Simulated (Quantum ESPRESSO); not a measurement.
## Be2C: pressure against volume, fitted and tested on a withheld row

The database entry behind the starting cell differs from later determinations by our own check (0.1 to 0.3 % short, probably kX units), so it need not match the best structure at ambient conditions.

System: Be2C, 2 Be and 1 C in the cell, space group Fm-3m. From the study “Be2C (Fm-3m): a volume series of phonon spectra”.

Method: DFT PBE+D3(BJ), scalar-relativistic, plane waves, GBRV ultrasoft pseudopotentials (Quantum ESPRESSO 7.5). Settings shared by all rows: cutoff 45 Ry, 12×12×12 k-mesh, fixed occupations, SCF threshold 1.00e-12 Ry. The fitted bulk modulus rises from 210 to 217 GPa between 100 and 850 K while the crystal expands, which a sound fit does not give, so modulus and expansion are not to be trusted. The printed pressures lie 0.14 GPa below −dE/dV of the same runs on average, in a series that spans 16 GPa: energy and stress disagree, as they do when the basis is incomplete, so the pressures are not converged. The supercell is 7.5 Å across at its narrowest and was not tested against a larger one: only its own wavevectors are exact, and acoustic branches between them, with the entropy at low temperature, can be off.

Each row is one run; the cell is scaled evenly and the fractional positions agree within 0.0002.

Computed values, one withheld (times on 4 MPI ranks of Arm Neoverse V2, shared host):

```
volume (Å³/atom)  pressure (GPa)   time
          6.3278            6.82  2.6 s
          6.4256            3.27  2.6 s
          6.5235               ?  2.7 s
          6.6213           -3.15  3.3 s
          6.7192           -6.05  2.8 s
          6.8496           -9.63  2.9 s
```

What pressure should the row at volume = 6.5235 Å³/atom hold? Fit a suitable law to the other rows.

**Law.** The bulk modulus is B = −dP/d ln V, and it changes with volume, so the pressure is fitted as a parabola in u = ln(V/6.6213). In symbols, P = c0 + c1 u + c2 u², with pressure in GPa.

**Fit.** Least squares on 5 rows gives c0 = -3.1499, c1 = -203.354 and c2 = 362.66.

```
volume (Å³/atom)          u  computed     fit  computed − fit
          6.3278  -0.045339      6.82   6.815           0.005
          6.4256  -0.030002      3.27   3.277          -0.007
          6.6213          0     -3.15  -3.150           0.000
          6.7192   0.014677     -6.05  -6.056           0.006
          6.8496   0.033899     -9.63  -9.627          -0.003
```

At V = 6.6213, where u = 0, the slope gives B = −dP/d ln V = 203 GPa. The fit crosses zero pressure at u = -0.0151, V = 6.522 Å³/atom.

**Prediction.** At volume = 6.5235 Å³/atom, u = -0.014881, so the law predicts -0.044 GPa. The computed value is -0.05 GPa, within one unit of its last digit of the prediction. The row lies between fitted rows, so this is an interpolation. The miss is of the size of the rounding of the printed values.

[Logs are printed without paths, hosts, clocks, repeated set-up lines and the standing remarks that a program may print on its own settings, such as how far it seeks lower states.]

[Hosts, paths, dates, database ids (printed as entryN), source tags and the programs' standing remarks are cut or masked in the printed files.]

[A step with changed settings may run another functional than the one named; its input shows which.]
